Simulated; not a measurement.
## V_F (site 1) in YF3 (Pnma), charge −1

How does the lattice of YF3 (Pnma) respond to V_F (site 1) at charge −1, and which states lie at the filling edge? The model is a cell of 64 host atoms with 1 F taken out.

Calculated with an electronic-structure code; plane-wave PAW DFT, LDA; relaxation and single points of a defect supercell at fixed charge in a uniform background.

### Step 1. Set-up

The cell holds 63 atoms: 16 Y and 47 F. Its edges and angles: a = 9.232 Å, b = 9.232 Å, c = 8.528 Å, α = 90.0°, β = 90.0°, γ = 86.1°. It derives from YF3 (space group Pnma). Nearest the centre at fractional (0.365, 0.385, 0.541): Y37 at 2.27 Å, Y1 at 2.29 Å, Y5 at 2.40 Å, F15 at 2.53 Å, F31 at 2.53 Å, F28 at 2.70 Å, F11 at 2.70 Å, F57 at 2.74 Å. The cell carries charge −1.

Known beforehand: the electronic dielectric constant, (2.84, 2.78, 2.71), and the static one, (9.26, 9.05, 12.51), computed on the host (DFPT, LDA).

The cell's shortest repeat is 8.5 Å.

### Step 2. Relaxing the atoms, LDA

Each atom starts 0.08 Å or so off its site in a random direction: a symmetric start keeps its symmetry, and would miss off-centre moves and Jahn–Teller distortions. Forces are taken at one point at (¼, ¼, ¼). The cell holds 1 electron more than the neutral one, with a uniform background that keeps it neutral on the whole.

The input, qm1.relax/input.yaml:

```yaml
crystal:
  lattice:
    - [6.30141274, 6.74710323, 0.0]
    - [-6.30141274, 6.74710323, 0.0]
    - [0.0, 0.0, 8.52786762]
  atoms:
    - { symbol: "Y", position: [0.19016963, 0.55983037, 0.46742362] }
    - { symbol: "Y", position: [0.69016963, 0.05983037, 0.46742362] }
    - { symbol: "Y", position: [0.05983037, 0.19016963, 0.21742362] }
    - { symbol: "Y", position: [0.55983037, 0.69016963, 0.21742362] }
    - { symbol: "Y", position: [0.44016963, 0.30983037, 0.28257638] }
    - { symbol: "Y", position: [0.94016963, 0.80983037, 0.28257638] }
    - { symbol: "Y", position: [0.30983037, 0.94016963, 0.03257638] }
    - { symbol: "Y", position: [0.80983037, 0.44016963, 0.03257638] }
    - { symbol: F, position: [0.30147526, 0.1353757, 0.19247466] }
    - { symbol: F, position: [0.80147526, 0.6353757, 0.19247466] }
    - { symbol: F, position: [0.44852474, 0.1146243, 0.44247466] }
    - { symbol: F, position: [0.94852474, 0.6146243, 0.44247466] }
    - { symbol: F, position: [0.3646243, 0.69852474, 0.05752534] }
    - { symbol: F, position: [0.8646243, 0.19852474, 0.05752534] }
    - { symbol: F, position: [0.3853757, 0.55147526, 0.30752534] }
    - { symbol: F, position: [0.8853757, 0.05147526, 0.30752534] }
    - { symbol: F, position: [0.38542103, 0.86457897, 0.29143999] }
    - { symbol: F, position: [0.88542103, 0.36457897, 0.29143999] }
    - { symbol: F, position: [0.36457897, 0.38542103, 0.04143999] }
    - { symbol: F, position: [0.86457897, 0.88542103, 0.04143999] }
    - { symbol: F, position: [0.13542103, 0.11457897, 0.45856001] }
    - { symbol: F, position: [0.63542103, 0.61457897, 0.45856001] }
    - { symbol: F, position: [0.11457897, 0.63542103, 0.20856001] }
    - { symbol: F, position: [0.61457897, 0.13542103, 0.20856001] }
    - { symbol: F, position: [0.1146243, 0.94852474, 0.19247466] }
    - { symbol: F, position: [0.6146243, 0.44852474, 0.19247466] }
    - { symbol: F, position: [0.1353757, 0.80147526, 0.44247466] }
    - { symbol: F, position: [0.6353757, 0.30147526, 0.44247466] }
    - { symbol: F, position: [0.05147526, 0.3853757, 0.05752534] }
    - { symbol: F, position: [0.55147526, 0.8853757, 0.05752534] }
    - { symbol: F, position: [0.19852474, 0.3646243, 0.30752534] }
    - { symbol: F, position: [0.69852474, 0.8646243, 0.30752534] }
    - { symbol: "Y", position: [0.19016963, 0.55983037, 0.96742362] }
    - { symbol: "Y", position: [0.69016963, 0.05983037, 0.96742362] }
    - { symbol: "Y", position: [0.05983037, 0.19016963, 0.71742362] }
    - { symbol: "Y", position: [0.55983037, 0.69016963, 0.71742362] }
    - { symbol: "Y", position: [0.44016963, 0.30983037, 0.78257638] }
    - { symbol: "Y", position: [0.94016963, 0.80983037, 0.78257638] }
    - { symbol: "Y", position: [0.30983037, 0.94016963, 0.53257638] }
    - { symbol: "Y", position: [0.80983037, 0.44016963, 0.53257638] }
    - { symbol: F, position: [0.30147526, 0.1353757, 0.69247466] }
    - { symbol: F, position: [0.80147526, 0.6353757, 0.69247466] }
    - { symbol: F, position: [0.44852474, 0.1146243, 0.94247466] }
    - { symbol: F, position: [0.94852474, 0.6146243, 0.94247466] }
    - { symbol: F, position: [0.3646243, 0.69852474, 0.55752534] }
    - { symbol: F, position: [0.8646243, 0.19852474, 0.55752534] }
    - { symbol: F, position: [0.3853757, 0.55147526, 0.80752534] }
    - { symbol: F, position: [0.8853757, 0.05147526, 0.80752534] }
    - { symbol: F, position: [0.38542103, 0.86457897, 0.79143999] }
    - { symbol: F, position: [0.88542103, 0.36457897, 0.79143999] }
    - { symbol: F, position: [0.86457897, 0.88542103, 0.54143999] }
    - { symbol: F, position: [0.13542103, 0.11457897, 0.95856001] }
    - { symbol: F, position: [0.63542103, 0.61457897, 0.95856001] }
    - { symbol: F, position: [0.11457897, 0.63542103, 0.70856001] }
    - { symbol: F, position: [0.61457897, 0.13542103, 0.70856001] }
    - { symbol: F, position: [0.1146243, 0.94852474, 0.69247466] }
    - { symbol: F, position: [0.6146243, 0.44852474, 0.69247466] }
    - { symbol: F, position: [0.1353757, 0.80147526, 0.94247466] }
    - { symbol: F, position: [0.6353757, 0.30147526, 0.94247466] }
    - { symbol: F, position: [0.05147526, 0.3853757, 0.55752534] }
    - { symbol: F, position: [0.55147526, 0.8853757, 0.55752534] }
    - { symbol: F, position: [0.19852474, 0.3646243, 0.80752534] }
    - { symbol: F, position: [0.69852474, 0.8646243, 0.80752534] }
  host:
    repeats: [1, 1, 2]
    atoms:
      - { symbol: "Y", position: [0.19016963, 0.55983037, 0.93484723] }
      - { symbol: "Y", position: [0.69016963, 0.05983037, 0.93484723] }
      # ... 30 more atoms of the perfect host
total_charge: -1
basis:
  ecutwfc: 420
  xc_grid: 2
hamiltonian:
  xc: lda
kpoints:
  mp_grid: { grid: [1, 1, 1], shift: [0.25, 0.25, 0.25] }
scf:
  occupations: { method: fixed }
  max_iter: 80
output:
  forces: true
  charged_corrections:
    epsilon: [2.84, 2.78, 2.71]
    static_epsilon: [9.26, 9.05, 12.51]
    defect_position: [0.364083, 0.385917, 0.542989]
relax:
  f_tol: 0.02
  max_steps: 80
  random_displacement: { amplitude: 0.08, seed: 183 }
checkpoint:
  write: "../qm1.relax.run"
  compress: false
  write_wavefunctions: true
  write_every: 100000
```

Run with:

```
> dft run input.yaml --threads 4 --pin off --max-ram 6594MiB --backend cpu --events-out ev --progress --plain --runs-dir out
```

Numbers of over 12 decimals in the logs are rounded to 6 here.

The log of the run:

```text
[... repeated set-up lines and file paths are left out, and long positions are rounded to six places ...]
Engine: dft, aarch64-unknown-linux-gnu
Pseudopotentials: kind: paw
Pseudopotential: Y, paw, valence charge 11, recommended cutoff 420 eV (normal), Y.paw
Pseudopotential: F, paw, valence charge 7, recommended cutoff 420 eV (normal), F.paw
Functional definition: SPW92
  exchange = slater_x
  correlation = pw_c
Crystal: 63 atoms, lattice volume = 725.146 Å³
Basis set: ecut = 420 eV, 14155 PW (Γ), exchange–correlation on 128×128×120 points (8 copies of the dense FFT grid, shifted against one another)
Bands: 316, of which v1, the nominal top of the filled ones, is band 253 counted from 1 (252 counted from 0)
Symmetry: 1 space group operations
k-points: 1
Non-local potential: Y, projectors of the file, l = 0: 3, l = 1: 2, l = 2: 2, l = 3: 1
Non-local potential: F, projectors of the file, l = 0: 2, l = 1: 2, l = 2: 1
PAW form: soft (Blöchl's): semilocal exchange-correlation on the pseudo side does not see the compensation charge
PAW frozen core: Y, regenerated for the run's functional, and the local potential with it (the file was generated under x = pbe(κ = 0.804, μ = 0.219515), c = pbe(β = 0.066725))
PAW frozen core: F, regenerated for the run's functional, and the local potential with it (the file was generated under x = pbe(κ = 0.804, μ = 0.219515), c = pbe(β = 0.066725))
PAW one-centre angular grid: Y, 590 points (default); XC on 64 Gauss nodes
PAW one-centre angular grid: F, 110 points (default); XC on 64 Gauss nodes
Initial density: superposition of atomic densities (neutral atoms scaled as one to the charged cell's electrons: chi_scale 0, normalization atom), corrected by the library's trained network
Initial wavefunctions: pseudopotential atomic-orbital guess
Functional: x = slater, c = lda
SCF iter   1: F=—  HF=-97357.476864 eV  |F-HF|=—  |Δ(HF+E_count)|=         —  Δρ=3.36e-2  dr2=1.04e1  ethr=1.77e-3  ⟨swp⟩=4.0  Hψ=875  notcnv=0  defer=61
preconditioner: auto → Resta (q_TF=auto, 2.569 Å⁻¹)  ε∞=3.9  [insulator: Δε(μ)=2.325 eV  Ē_g=17.545 eV  n_scr=202 (ndim 8)  ℏωp=30.0 eV  f_vac=0.029  ε∞_Penn≈3.9]
SCF iter   2: F=—  HF=-97354.901493 eV  |F-HF|=—  |Δ(HF+E_count)|=    2.58e0  Δρ=1.04e-2  dr2=2.10e0  ethr=1.77e-3  ⟨swp⟩=3.0  Hψ=487  notcnv=0  defer=61
SCF iter   3: F=—  HF=-97354.359344 eV  |F-HF|=—  |Δ(HF+E_count)|=   5.42e-1  Δρ=5.12e-3  dr2=6.33e-1  ethr=4.16e-4  ⟨swp⟩=3.0  Hψ=349  notcnv=0  defer=60
SCF iter   4: F=—  HF=-97354.141209 eV  |F-HF|=—  |Δ(HF+E_count)|=   2.18e-1  Δρ=1.26e-3  dr2=2.11e-2  ethr=1.25e-4  ⟨swp⟩=3.0  Hψ=493  notcnv=0  defer=61
SCF iter   5: F=—  HF=-97354.139863 eV  |F-HF|=—  |Δ(HF+E_count)|=   1.35e-3  Δρ=1.04e-3  dr2=9.95e-3  ethr=4.16e-6  ⟨swp⟩=3.0  Hψ=491  notcnv=0  defer=61
SCF iter   6: F=—  HF=-97354.139113 eV  |F-HF|=—  |Δ(HF+E_count)|=   7.50e-4  Δρ=2.76e-4  dr2=2.15e-3  ethr=1.97e-6  ⟨swp⟩=2.0  Hψ=386  notcnv=0  defer=61
SCF iter   7: F=—  HF=-97354.138533 eV  |F-HF|=—  |Δ(HF+E_count)|=   5.80e-4  Δρ=8.31e-5  dr2=5.53e-5  ethr=4.25e-7  ⟨swp⟩=3.0  Hψ=411  notcnv=0  defer=61
SCF iter   8: F=-97354.138523 eV  HF=-97354.138527 eV  |F-HF|=3.76e-6  |Δ(HF+E_count)|=   5.99e-6  Δρ=3.00e-5  dr2=5.52e-6  ethr=1.98e-9  ⟨swp⟩=5.0  Hψ=954  notcnv=0
SCF 1 converged in 8 iterations: F = -97354.138523 eV  dr2 = 5.52e-6
  greatest PAW one-centre occupation: 0.993 electrons in one spin orbital (limit 2), on the Y atom at site 3 (counted from 0), in its partial waves of l = 0
relax step   1: F+E_penalty+E_count = -97354.13852304 eV  Δ(F+E_penalty+E_count) = +0.000e0 eV  max|allowed force component| = 2.235e0 eV/Å  Δτ_max = 0.0000 Å  (8 SCF iters, dr2 threshold 1.00e-5 eV, accepted)
[... the SCF cycles and remarks between the steps are left out from here to the last step ...]
relax step   2: F+E_penalty+E_count = -97356.01459914 eV  Δ(F+E_penalty+E_count) = -1.876e0 eV  max|allowed force component| = 9.198e-1 eV/Å  Δτ_max = 0.1991 Å  (6 SCF iters, dr2 threshold 1.00e-4 eV, accepted)
relax step   3: F+E_penalty+E_count = -97356.44941417 eV  Δ(F+E_penalty+E_count) = -4.348e-1 eV  max|allowed force component| = 1.450e-1 eV/Å  Δτ_max = 0.1026 Å  (5 SCF iters, dr2 threshold 5.29e-5 eV, accepted)
relax step   4: F+E_penalty+E_count = -97356.45454369 eV  Δ(F+E_penalty+E_count) = -5.130e-3 eV  max|allowed force component| = 1.505e-1 eV/Å  Δτ_max = 0.0829 Å  (6 SCF iters, dr2 threshold 1.31e-6 eV, accepted)
relax step   5: F+E_penalty+E_count = -97356.46262434 eV  Δ(F+E_penalty+E_count) = -8.081e-3 eV  max|allowed force component| = 5.399e-2 eV/Å  Δτ_max = 0.0485 Å  (6 SCF iters, dr2 threshold 1.42e-6 eV, accepted)
SCF iter   1: F=—  HF=-97356.462626 eV  |F-HF|=—  |Δ(HF+E_count)|=         —  Δρ=4.62e-4  dr2=7.41e-4  ethr=2.54e-6  ⟨swp⟩=5.0  Hψ=621  notcnv=0  defer=61
SCF iter   2: F=—  HF=-97356.462443 eV  |F-HF|=—  |Δ(HF+E_count)|=   1.83e-4  Δρ=2.15e-4  dr2=1.48e-4  ethr=1.46e-7  ⟨swp⟩=3.0  Hψ=531  notcnv=0  defer=61
SCF iter   3: F=—  HF=-97356.462405 eV  |F-HF|=—  |Δ(HF+E_count)|=   3.77e-5  Δρ=4.07e-5  dr2=6.24e-6  ethr=2.93e-8  ⟨swp⟩=2.0  Hψ=449  notcnv=0  defer=58
SCF iter   4: F=—  HF=-97356.463724 eV  |F-HF|=—  |Δ(HF+E_count)|=   1.32e-3  Δρ=1.84e-5  dr2=1.49e-6  ethr=1.23e-9  ⟨swp⟩=2.0  Hψ=485  notcnv=0  defer=58
SCF iter   5: F=-97356.463723 eV  HF=-97356.463723 eV  |F-HF|=2.07e-8  |Δ(HF+E_count)|=   3.63e-7  Δρ=2.80e-6  dr2=5.78e-8  ethr=1.98e-11  ⟨swp⟩=4.0  Hψ=1027  notcnv=0
SCF 6 converged in 5 iterations: F = -97356.463723 eV  dr2 = 5.78e-8
relax step   6: F+E_penalty+E_count = -97356.46372339 eV  Δ(F+E_penalty+E_count) = -1.099e-3 eV  max|allowed force component| = 1.534e-2 eV/Å  Δτ_max = 0.0081 Å  (5 SCF iters, accepted)
NSCF: frozen V_eff on 1 k-points
the band table was solved once a step of the walk had ended and its energy, with any forces and stress, was formed, with the checks that follow a solve (1319 applications of the Hamiltonian). They found nothing against the state; [...]
SCF converged after 5 iterations
Free energy (F): -97356.463723 eV
Harris-Foulkes:  -97356.463723 eV  (|F-HF|=2.07e-8)
Internal energy: -97356.463723 eV  (E = F + TS)
E sigma→0 (E₀):  -97356.463723 eV
Fermi energy:    12.152901 eV
--- Per-component energies (eV) ---
  E_band       = -2426.710667
  E_kinetic    = 14604.928557
  E_local      = -32040.728244  (includes V_loc(G=0)·N_el)
  E_nonlocal   = 4420.291112
  E_hartree    = 11320.466313
  E_xc         = -6461.279366
  E_vxc        = -7985.095568  (∫ρ·V_xc dr)
  E_paw        = -52413.246453  (= ΣΔE_a)
  E_vpaw       = -4067.133865  (= ΣTr[D̂ρ^β])
  E_aug_tail   = 0.095231  (compensation charges beyond the density's cutoff)
  E_ewald      = -36797.587078
  E_core_change = 10.596203  (= ΣΔE_core)
  E_smearing   = -0.000000  (= −TS)
  E_closure    = 0.000000  (closes the sum)
  E_deformation_potential = -17.556636  (in the stress; not in F)
  Σ components = -97356.463723   (vs F -97356.463723, Δ=0.00e0)
--- Forces (eV/Å), atoms counted from 1 ---
  atom   1  Y     -0.01534312     0.00205498    -0.00088001
  atom   2  Y      0.00207692    -0.00060677    -0.00280056
  [... 2 atoms left out ...]
  atom   5  Y      0.00255691     0.00006854    -0.00202994
  [... 5 atoms left out ...]
  atom  11  F     -0.00373417     0.00029215    -0.00183836
  [... 3 atoms left out ...]
  atom  15  F      0.00031995    -0.00315097     0.00306565
  [... 12 atoms left out ...]
  atom  28  F     -0.00364029     0.00001035    -0.00216206
  [... 2 atoms left out ...]
  atom  31  F      0.00048901     0.00305812     0.00224448
  [... 5 atoms left out ...]
  atom  37  Y     -0.00042557    -0.00072950    -0.00231248
  [... 3 atoms left out ...]
  atom  41  F     -0.00127694     0.00270263     0.00019847
  [... 15 atoms left out ...]
  atom  57  F     -0.00107316    -0.00465041    -0.00058602
  [... 4 atoms left out ...]
  atom  62  F      0.00514622     0.00369909     0.00059036
  [... 1 atom left out ...]
  max |Σ_I F_I| component: 3.43e-5 eV/Å
--- Charged-cell corrections in eV (Makov–Payne, q = -1.000 e, ε = [9.260, 9.050, 12.510]) ---
  F (periodic)     = -97356.463723  (uncorrected; the corrections below are reported, never added to it)
  E_corr1          = +0.219743  (monopole, q²α_M/2ε̄L, of the cell on which ε is isotropic)
  F Makov-Payne    = -97356.243980  (F + E_corr1; no measured alignment; for a localised charge, not one spread in a band: unchecked)
  no potential alignment in this run, which stands beside a crystal: run the host's input off dft write-host-input, and read the two finished runs by dft place-levels (neither reads a slab, a wire or a sheet, whose cell leaves a vacuum)
--- Band table (eV) ---
  k-point 0: bands = ["-32.5821", "-32.5724", "-32.5581", "-32.5566", [... 308 left out ...] "15.9945", "16.0171", "16.0391", "16.0422"]
--- Relaxed structure (6 steps of the walk, 6 accepted, 0 SCFs on fresh bases) ---
  F+E_penalty+E_count = -97356.46372339 eV   max|allowed force component| = 1.534e-2 eV/Å
  atoms:
    - { symbol: Y, position: [0.195823, 0.553547, 0.473599] }
    - { symbol: Y, position: [0.689814, 0.059592, 0.466629] }
    [... 2 atoms left out ...]
    - { symbol: Y, position: [0.436146, 0.313239, 0.291758] }
    [... 5 atoms left out ...]
    - { symbol: F, position: [0.449455, 0.109754, 0.442097] }
    [... 3 atoms left out ...]
    - { symbol: F, position: [0.381657, 0.557895, 0.306247] }
    [... 12 atoms left out ...]
    - { symbol: F, position: [0.639610, 0.299947, 0.442148] }
    [... 2 atoms left out ...]
    - { symbol: F, position: [0.191467, 0.367724, 0.306134] }
    [... 5 atoms left out ...]
    - { symbol: Y, position: [0.435713, 0.313648, 0.769193] }
    [... 3 atoms left out ...]
    - { symbol: F, position: [0.299461, 0.131256, 0.694790] }
    [... 15 atoms left out ...]
    - { symbol: F, position: [0.618199, 0.449952, 0.694914] }
    [... 4 atoms left out ...]
    - { symbol: F, position: [0.196204, 0.363229, 0.811391] }
    [... 1 atom left out ...]
```

It took 60 s on 4 threads of Arm Neoverse V2, shared host; peak memory 1.5 GiB.

The steps of the relaxation:

```
step  energy less that of the first step (eV)  largest force component (eV/Å)
   1                                   0.0000                          2.2349
   2                                  -1.8761                          0.9198
   3                                  -2.3109                          0.1450
   4                                  -2.3160                          0.1505
   5                                  -2.3241                          0.0540
   6                                  -2.3252                          0.0153
```

The atoms that moved most (Å, from the sites as typed, ahead of the random displacement, the mean shift of all atoms taken out):

```
atom      dx      dy      dz  length
 Y37  -0.041   0.000  -0.121   0.128
 F19  -0.085   0.000   0.056   0.102
  Y1   0.087   0.000   0.046   0.098
  Y5  -0.035   0.000   0.071   0.080
 F31  -0.053  -0.023  -0.019   0.060
 F15  -0.052   0.022  -0.018   0.060
 F23  -0.030   0.000  -0.047   0.055
 F11   0.048  -0.023  -0.010   0.054
```

The largest force component ends at 0.0153 eV/Å, within the tolerance of 0.02 eV/Å. The energy fell by 2.33 eV, counted from the randomly displaced start.

The atoms nearest to the centre after the run:

```
atom  distance (Å)
 Y37         2.141
  Y1         2.200
  Y5         2.314
 F15         2.572
 F31         2.577
 F28         2.741
 F11         2.745
 F57         2.782
 F41         2.787
 F47         2.790
 F62         2.793
```

[end of part 1 of 2]

[Logs are printed without paths, hosts, clocks, repeated set-up lines and the standing remarks that a program may print on its own settings, such as how far it seeks lower states.]

[Hosts, paths, dates, database ids (printed as entryN), source tags and the programs' standing remarks are cut or masked in the printed files.]

[A defect's name tells the site on which it was built; relaxed atoms can leave that site.]

[For some hosts the program warned that the k-mesh of the response run may be too coarse for force constants and the static dielectric constant; such warnings are not shown here.]
